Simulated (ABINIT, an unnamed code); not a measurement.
# CaO (P6_3/mmc): Bethe-Salpeter spectra with ABINIT, part 2 of 3

Aim: the absorption spectrum of CaO (P6_3/mmc) with electron-hole interaction, and what each part of the kernel does.

ABINIT 10.8.3 and the unnamed code; LDA and many-body steps on it, plane waves. Known limits of the many-body steps: not at the basis limit; coarse k mesh; bindings not settled in the k mesh.

So far. Step 5 (Excitons): The lowest state lies at 3.471 eV, 1.056 eV under the direct gap. Step 6 (Triplet (no exchange term)): The lowest triplet lies at 3.463 eV; without spin-orbit coupling triplets are dark, so no spectrum is read.

### 7. Beyond Tamm-Dancoff

Level of this step: Bethe-Salpeter equation on LDA with a scissors shift, plane waves, norm-conserving pseudopotentials (ABINIT).

Contents of run.abi:

```
acell 3*1.0 Angstrom
rprim 
  3.991975824494 -0.000000000024 0.000000000000
  -1.995987912227 3.457152475317 0.000000000000
  0.000000000000 0.000000000000 4.784840010000
ntypat 2
znucl 20 8
natom 4
typat 1 1 2 2
xred 
  0.333333333333 0.666666666667 0.750000000000
  0.666666666667 0.333333333333 0.250000000000
  0.333333333333 0.666666666667 0.250000000000
  0.666666666667 0.333333333333 0.750000000000
pp_dirpath "pseudos"
pseudos "Ca.upf, O.upf"
ecut 36
ngkpt 3 3 2
nshiftk 1
shiftk 0 0 0
kptopt 1
chksymbreak 0
istwfk *1
occopt 1
irdwfk 1
optdriver 99
bs_calctype 1
mbpt_sciss 1.504 eV
bs_loband 11
nband 19
bs_exchange_term 1
bs_coulomb_term 11
bs_coupling 1
bs_algorithm 1
bs_freq_mesh 0 9 0.05 eV
zcut 0.15 eV
ecuteps 3.6
ecutwfn 18
inclvkb 2
irdscr 1
indata_prefix "in"
outdata_prefix "out"
tmpdata_prefix "tmp"
```

Command:

```console
OMP_NUM_THREADS=1 mpirun -n 4 abinit run.abi > log
```

Numbers of over 12 decimals in the logs are rounded to 6 here.

Log:

```text
.Version 10.8.3 of ABINIT. v10.8.2 released Aug 2026.

 Symmetries : space group P6_3/m m c (#194); Bravais hP (primitive hexag.)
[... echo of the input left out ...]
== DATASET  1 ==================================================================
-   mpi_nproc: 4, omp_nthreads: 1 (-1 if OMP is not activated)

--- !DatasetInfo
iteration_state: {dtset: 1, }
dimensions: {natom: 4, nkpt: 6, mband: 19, nsppol: 1, nspinor: 1, nspden: 1, mpw: 1638, }
cutoff_energies: {ecut:  18.0, pawecutdg:  -1.0, }
electrons: {nelect:   3.20000000E+01, charge:   0.00000000E+00, occopt:   1.00000000E+00, tsmear:   1.00000000E-02, }

 Exciton: Calculation of dielectric properties by solving the Bethe-Salpeter equation
 in frequency domain and reciprocal space on a transitions basis set.
 Based on a program developed by L. Reining, V. Olevano, F. Sottile,
 S. Albrecht, and G. Onida. Incorporated in ABINIT by M. Giantomassi.

.Using double precision arithmetic ; gwpc =  8

[... cell and pseudopotentials left out ...]
--------------------------------------------------------------------------------

 ==== K-mesh for the wavefunctions ====
 Number of points in the irreducible wedge :     6
[... list of points left out ...]
 Together with 24 symmetry operations and time-reversal symmetry
 yields    18 points in the full Brillouin Zone.

 ==== Q-mesh for the screening function ====
 Number of points in the irreducible wedge :     6
[... list of points left out ...]
 Together with 24 symmetry operations and time-reversal symmetry
 yields    18 points in the full Brillouin Zone.

 vcoul_init : cutoff-mode = AUXILIARY_FUNCTION
 q-points for optical limit:   1
     1)      0.000010    0.000020    0.000030
 setmesh: FFT mesh size selected  =    24x   24x   30
[...]
q = (  1.039771  0.000000  0.000000) [r.l.u.]
 q = (  0.000000  1.039771  0.000000) [r.l.u.]
 q = (  0.000000  0.000000  1.439085) [r.l.u.]
 q = (  1.200624 -0.600312  0.000000) [r.l.u.]
 q = ( -0.000000  1.039771  0.000000) [r.l.u.]
 q = (  0.000000  0.000000  1.439085) [r.l.u.]
 Number of electrons calculated from density =   31.9793; Expected =   32.0000
 average of density, n =  0.071763
 r_s =    1.4928
 omega_plasma =   25.8407 [eV]

. Writing resonant excitonic Hamiltonian on file out_BSR; file size=   0.00 [Gb].
. Writing coupling excitonic Hamiltonian on file out_BSC; file size=   0.00 [Gb].
. Direct diagonalization of the full excitonic Hamiltonian, Matrix size= 648
. Using LAPACK sequential version to solve FHv = ev with H positive definite.
 First excitonic eigenvalue:    3.48 [eV].
 Last  excitonic eigenvalue:   10.00 [eV].

 GW  direct gap       4.53  0.00 [eV]
 EXC direct gap       3.48  0.00 [eV]
 EXC binding energy   1.05  0.00 [eV]

 Excitonic eigenvalues up to the GW energy gap [eV]
325 (  3.48  0.00)

 Macroscopic dielectric function:
 omega [eV] <KS_RPA_nlf>  <GW_RPA_nlf>  <BSE>
   0.0000   2.2776   0.0000   1.9973   0.0000   2.2638  -0.0000
   0.0500   2.2777   0.0007   1.9974   0.0003   2.2640   0.0007
   0.1000   2.2781   0.0015   1.9976   0.0006   2.2643   0.0014
[...]
0.4000   2.2855   0.0060   2.0008   0.0026   2.2713   0.0057
   0.4500   2.2876   0.0068   2.0017   0.0029   2.2733   0.0064

 Writing KS-RPA macroscopic dielectric function without local fields to file: out_RPA_NLF_MDF
 Writing GW-RPA macroscopic dielectric function without local fields to file: out_GW_NLF_MDF
 Writing EXC Macroscopic dielectric function to file: out_EXC_MDF

== END DATASET(S) ==============================================================
================================================================================

 -outvars: echo values of variables after computation  --------
           etotal      0.0000000000E+00
            nband          19
             nkpt           6
          spgroup         194
 [... the other variables as echoed above ...]

 Calculation completed.
```

On 4 MPI ranks of Arm Neoverse V2, shared host.

Numbers from this step:

```yaml
direct_gap_of_the_transition_levels: 4.527 eV
transitions_in_the_window: 324
lowest_state: 3.48 eV
binding_of_the_lowest_state_below_the_direct_gap: 1.047 eV
coulomb_term_of_one_mesh_cell: 1.121 eV
```

The binding is 0.93 times the screened Coulomb term of one mesh cell (1.12 eV), so it is not shown settled.

The lowest state lies at 3.480 eV, 1.047 eV under the direct gap.

### 8. Dielectric constant by perturbation theory

This step: unnamed code; DFT, LDA, linear response to an electric field, plane waves, PAW.

ε∞ sets how strongly the crystal screens. Perturbation theory gives it with local fields and without a sum over empty bands.

Contents of input.yaml:

```yaml
crystal:
  lattice:
    - [3.9919758245, 0.0, 0.0]
    - [-1.9959879122, 3.4571524753, 0.0]
    - [0.0, 0.0, 4.78484001]
  atoms:
    - { symbol: Ca, position: [0.3333333333, 0.6666666667, 0.75] }
    - { symbol: Ca, position: [0.6666666667, 0.3333333333, 0.25] }
    - { symbol: O, position: [0.3333333333, 0.6666666667, 0.25] }
    - { symbol: O, position: [0.6666666667, 0.3333333333, 0.75] }
kpoints:
  mp_grid: { grid: [6, 6, 4] }
hamiltonian:
  xc: lda
scf:
  occupations: { method: fixed }
dielectric: {}
```

Command:

```console
dft run input.yaml --threads 4 --pin off --max-ram 7372MiB --backend cpu --events-out ev --progress --plain --runs-dir out
```

Log:

```text
Engine: dft, aarch64-unknown-linux-gnu
Pseudopotentials: kind: paw
Pseudopotential: Ca, paw, valence charge 10, recommended cutoff 420 eV (normal), Ca.paw
Pseudopotential: O, paw, valence charge 6, recommended cutoff 420 eV (normal), O.paw
Functional definition: SPW92
  exchange = slater_x
  correlation = pw_c
Crystal: 4 atoms, lattice volume = 66.035 Å³
[...]
-0.00000    2.04449    0.00000
[...]
site 2:
[...]
-0.00000   -0.00000   -2.35418
    site 3:
        -2.04449    0.00000   -0.00000
         0.00000   -2.04449   -0.00000
        -0.00000   -0.00000   -2.35418
  Z* charge neutrality: 1.856e-3 e pre-enforcement
  solved inside a basis spanned on kpoints, on 8×8×6 k-points, its susceptibility summed on 10×10×8: ε∞ is read to err by 8.2e-3, Z* by 1.1e-2 e (field_mesh: kpoints solves on kpoints); Z* is corrected for what the basis lacks
[key lines of the parts left out:]
SCF converged after 8 iterations
Free energy (F): -4662.757677 eV
Fermi energy:    5.421686 eV
```

Run time: 13 s. Hardware: 4 threads; peak memory 0.71 GiB; 48 s of CPU time.

The field response gives a mean ε∞ of 3.39, which the model screening below takes as its input.

### 9. Model screening

This step: ABINIT 10.8.3; Bethe-Salpeter equation on LDA with a scissors shift, plane waves, norm-conserving pseudopotentials.

Edit run.abi of step 7 so:

```diff
@@ -29,8 +29,8 @@
 bs_loband 11
-nband 19
+nband 22
 bs_exchange_term 1
-bs_coulomb_term 11
-bs_coupling 1
-bs_algorithm 1
-bs_freq_mesh 0 9 0.05 eV
+bs_coulomb_term 21
+bs_coupling 0
+bs_algorithm 2
+bs_freq_mesh 0 11 0.1 eV
 zcut 0.15 eV
@@ -39,3 +39,6 @@
 inclvkb 2
-irdscr 1
+mdf_epsinf 3.39
+irdden 1
+bs_haydock_niter 300
+bs_haydock_tol -0.02 0
 indata_prefix "in"
```

Command:

```console
OMP_NUM_THREADS=1 mpirun -n 4 abinit run.abi > log
```

Log:

```text
.Version 10.8.3 of ABINIT. v10.8.2 released Aug 2026.

 Symmetries : space group P6_3/m m c (#194); Bravais hP (primitive hexag.)
[... echo of the input left out ...]
== DATASET  1 ==================================================================
-   mpi_nproc: 4, omp_nthreads: 1 (-1 if OMP is not activated)

--- !DatasetInfo
iteration_state: {dtset: 1, }
dimensions: {natom: 4, nkpt: 6, mband: 22, nsppol: 1, nspinor: 1, nspden: 1, mpw: 1638, }
cutoff_energies: {ecut:  18.0, pawecutdg:  -1.0, }
[...]
0.1000   2.6451   0.0016   2.3084   0.0007   2.6652   0.0016
   0.2000   2.6468   0.0033   2.3091   0.0015   2.6668   0.0033
[...]
0.8000   2.6803   0.0139   2.3242   0.0061   2.7001   0.0137
   0.9000   2.6902   0.0159   2.3286   0.0070   2.7099   0.0157

== END DATASET(S) ==============================================================
================================================================================

 -outvars: echo values of variables after computation  --------
           etotal      0.0000000000E+00
            nband          22
             nkpt           6
          spgroup         194
 [... the other variables as echoed above ...]

 Calculation completed.
```

This step gave:

```
direct gap of the transition levels : 4.527 eV
transitions in the window           : 648
Coulomb term of one mesh cell       : 1.139 eV
```

### 10. Empty states on the mesh, 3×3×4 mesh, 32 bands

This step: DFT, LDA, plane waves, norm-conserving pseudopotentials.

Contents of run.abi:

```
acell 3*1.0 Angstrom
rprim 
  3.991975824494 -0.000000000024 0.000000000000
  -1.995987912227 3.457152475317 0.000000000000
  0.000000000000 0.000000000000 4.784840010000
ntypat 2
znucl 20 8
natom 4
typat 1 1 2 2
xred 
  0.333333333333 0.666666666667 0.750000000000
  0.666666666667 0.333333333333 0.250000000000
  0.333333333333 0.666666666667 0.250000000000
  0.666666666667 0.333333333333 0.750000000000
pp_dirpath "pseudos"
pseudos "Ca.upf, O.upf"
ecut 36
ngkpt 3 3 4
nshiftk 1
shiftk 0.11 0.21 0.31
kptopt 3
chksymbreak 0
iscf -2
irdden 1
istwfk *1
nband 32
nbdbuf 4
tolwfr 1e-09
nstep 60
prtvol 0
indata_prefix "in"
outdata_prefix "out"
tmpdata_prefix "tmp"
```

Log:

```text
.Version 10.8.3 of ABINIT. v10.8.2 released Aug 2026.

 Symmetries : space group P6_3/m m c (#194); Bravais hP (primitive hexag.)
[... echo of the input left out ...]
== DATASET  1 ==================================================================
-   mpi_nproc: 4, omp_nthreads: 1 (-1 if OMP is not activated)

--- !DatasetInfo
iteration_state: {dtset: 1, }
dimensions: {natom: 4, nkpt: 36, mband: 32, nsppol: 1, nspinor: 1, nspden: 1, mpw: 4613, }
cutoff_energies: {ecut:  36.0, pawecutdg:  -1.0, }
[...]
0.24140    0.33713    0.34104    0.39688    0.40455    0.41862    0.41970    0.42719
   0.42920    0.46382    0.46730    0.49459    0.55365    0.66316    0.67162    0.71746
 prteigrs : prtvol=0 or 1, do not print more k-points.

== END DATASET(S) ==============================================================
================================================================================

 -outvars: echo values of variables after computation  --------
            nband          32
             nkpt          36
          spgroup         194
 [... the other variables as echoed above ...]

 Calculation completed.
```

Numbers from this step:

* gap: 3.498 eV
* k of the valence top: 0.0367, 0.07, 0.0775
* k of the conduction bottom: 0.0367, 0.07, 0.0775
* least direct gap: 3.498 eV
* k points computed: 36
* lowest point of the top converged band, above the valence top: 10.36 eV

On this mesh the gap is 3.498 eV.

### 11. Denser, shifted k mesh (3×3×4)

This step: Bethe-Salpeter equation on LDA with a scissors shift, plane waves, norm-conserving pseudopotentials.

Edit run.abi of step 10 so:

```diff
@@ -22,10 +22,23 @@
 chksymbreak 0
-iscf -2
+istwfk *1
+occopt 1
+irdwfk 1
+optdriver 99
+bs_calctype 1
+mbpt_sciss 1.504 eV
+bs_loband 11
+nband 24
+bs_exchange_term 1
+bs_coulomb_term 21
+bs_coupling 0
+bs_algorithm 2
+bs_freq_mesh 0 11 0.1 eV
+zcut 0.15 eV
+ecuteps 3
+ecutwfn 18
+inclvkb 2
+mdf_epsinf 3.39
 irdden 1
-istwfk *1
-nband 32
-nbdbuf 4
-tolwfr 1e-09
-nstep 60
-prtvol 0
+bs_haydock_niter 300
+bs_haydock_tol -0.02 0
 indata_prefix "in"
```

Log:

```text
.Version 10.8.3 of ABINIT. v10.8.2 released Aug 2026.

 Symmetries : space group P6_3/m m c (#194); Bravais hP (primitive hexag.)
[... echo of the input left out ...]
== DATASET  1 ==================================================================
-   mpi_nproc: 4, omp_nthreads: 1 (-1 if OMP is not activated)

--- !DatasetInfo
iteration_state: {dtset: 1, }
dimensions: {natom: 4, nkpt: 36, mband: 24, nsppol: 1, nspinor: 1, nspden: 1, mpw: 1634, }
cutoff_energies: {ecut:  18.0, pawecutdg:  -1.0, }
[...]
0.1000   2.7718   0.0013   2.4418   0.0007   2.8117   0.0014
   0.2000   2.7732   0.0027   2.4425   0.0014   2.8131   0.0028
[...]
0.8000   2.8006   0.0112   2.4562   0.0056   2.8416   0.0117
   0.9000   2.8086   0.0128   2.4601   0.0063   2.8499   0.0133

== END DATASET(S) ==============================================================
================================================================================

 -outvars: echo values of variables after computation  --------
           etotal      0.0000000000E+00
            nband          24
             nkpt          36
          spgroup         194
 [... the other variables as echoed above ...]

 Calculation completed.
```

This step gave:

| Item | Value |
| --- | --- |
| direct gap of the transition levels | 5.003 eV |
| transitions in the window | 1728 |
| Coulomb term of one mesh cell | 0.9039 eV |

### 12. Empty states on the mesh, 6×6×4 mesh, 32 bands

This step: DFT, LDA, plane waves, norm-conserving pseudopotentials.

Edit run.abi of step 11 so:

```diff
@@ -17,3 +17,3 @@
 ecut 36
-ngkpt 3 3 4
+ngkpt 6 6 4
 nshiftk 1
@@ -22,23 +22,10 @@
 chksymbreak 0
+iscf -2
+irdden 1
 istwfk *1
-occopt 1
-irdwfk 1
-optdriver 99
-bs_calctype 1
-mbpt_sciss 1.504 eV
-bs_loband 11
-nband 24
-bs_exchange_term 1
-bs_coulomb_term 21
-bs_coupling 0
-bs_algorithm 2
-bs_freq_mesh 0 11 0.1 eV
-zcut 0.15 eV
-ecuteps 3
-ecutwfn 18
-inclvkb 2
-mdf_epsinf 3.39
-irdden 1
-bs_haydock_niter 300
-bs_haydock_tol -0.02 0
+nband 32
+nbdbuf 4
+tolwfr 1e-09
+nstep 60
+prtvol 0
 indata_prefix "in"
```

Log:

```text
.Version 10.8.3 of ABINIT. v10.8.2 released Aug 2026.

 Symmetries : space group P6_3/m m c (#194); Bravais hP (primitive hexag.)
[... echo of the input left out ...]
== DATASET  1 ==================================================================
-   mpi_nproc: 4, omp_nthreads: 1 (-1 if OMP is not activated)

--- !DatasetInfo
iteration_state: {dtset: 1, }
dimensions: {natom: 4, nkpt: 144, mband: 32, nsppol: 1, nspinor: 1, nspden: 1, mpw: 4623, }
cutoff_energies: {ecut:  36.0, pawecutdg:  -1.0, }
[...]
0.23418    0.34037    0.34133    0.39492    0.40327    0.42263    0.42582    0.42696
   0.42885    0.46792    0.46881    0.48438    0.55204    0.68167    0.68524    0.71243
 prteigrs : prtvol=0 or 1, do not print more k-points.

== END DATASET(S) ==============================================================
================================================================================

 -outvars: echo values of variables after computation  --------
            nband          32
             nkpt         144
          spgroup         194
 [... the other variables as echoed above ...]

 Calculation completed.
```

Numbers from this step:

```yaml
gap: 3.278 eV
k_of_the_valence_top: 0.0183, 0.035, 0.0775
k_of_the_conduction_bottom: 0.0183, 0.035, 0.0775
least_direct_gap: 3.278 eV
k_points_computed: 144
lowest_point_of_the_top_converged_band_above_the_valence_top: 10.07 eV
```

On this mesh the gap is 3.278 eV.

### 13. Denser, shifted k mesh (6×6×4)

This step: Bethe-Salpeter equation on LDA with a scissors shift, plane waves, norm-conserving pseudopotentials.

Edit run.abi of step 12 so:

```diff
@@ -22,10 +22,23 @@
 chksymbreak 0
-iscf -2
+istwfk *1
+occopt 1
+irdwfk 1
+optdriver 99
+bs_calctype 1
+mbpt_sciss 1.504 eV
+bs_loband 11
+nband 23
+bs_exchange_term 1
+bs_coulomb_term 21
+bs_coupling 0
+bs_algorithm 2
+bs_freq_mesh 0 11 0.1 eV
+zcut 0.15 eV
+ecuteps 3
+ecutwfn 18
+inclvkb 2
+mdf_epsinf 3.39
 irdden 1
-istwfk *1
-nband 32
-nbdbuf 4
-tolwfr 1e-09
-nstep 60
-prtvol 0
+bs_haydock_niter 300
+bs_haydock_tol -0.02 0
 indata_prefix "in"
```

Log:

```text
.Version 10.8.3 of ABINIT. v10.8.2 released Aug 2026.

 Symmetries : space group P6_3/m m c (#194); Bravais hP (primitive hexag.)
[... echo of the input left out ...]
== DATASET  1 ==================================================================
-   mpi_nproc: 4, omp_nthreads: 1 (-1 if OMP is not activated)

--- !DatasetInfo
iteration_state: {dtset: 1, }
dimensions: {natom: 4, nkpt: 144, mband: 23, nsppol: 1, nspinor: 1, nspden: 1, mpw: 1637, }
cutoff_energies: {ecut:  18.0, pawecutdg:  -1.0, }
[...]
0.1000   2.6365   0.0013   2.3259   0.0006   2.6729   0.0014
   0.2000   2.6377   0.0026   2.3265   0.0013   2.6742   0.0027
[...]
0.8000   2.6640   0.0107   2.3396   0.0053   2.7018   0.0113
   0.9000   2.6716   0.0122   2.3433   0.0060   2.7098   0.0128

== END DATASET(S) ==============================================================
================================================================================

 -outvars: echo values of variables after computation  --------
           etotal      0.0000000000E+00
            nband          23
             nkpt         144
          spgroup         194
 [... the other variables as echoed above ...]

 Calculation completed.
```

This step gave:

```yaml
direct_gap_of_the_transition_levels: 4.783 eV
transitions_in_the_window: 6048
coulomb_term_of_one_mesh_cell: 0.5694 eV
```

(Continued in part 3 of 3.)

[Paths, hosts, dates, memory and timing lines, banners, echoed tables and standing remarks are left out of the program output.]

[Logs are printed without paths, hosts, clocks, repeated set-up lines and the standing remarks that a program may print on its own settings, such as how far it seeks lower states.]

[Runs of the session that timed out or met a known fault of the program may be left out.]

[Hosts, paths, dates, database ids (printed as entryN), source tags and the programs' standing remarks are cut or masked in the printed files.]

[G0W0 gaps are taken among the corrected bands and points alone; a level outside them can change the order at an edge.]

[Where the unnamed code stands beside ABINIT at settings called matched, ABINIT's density can come from a denser mesh and the files from another edition; pairs whose starting gaps differed by over 0.03 eV were left out, so agreement reads better than it is.]
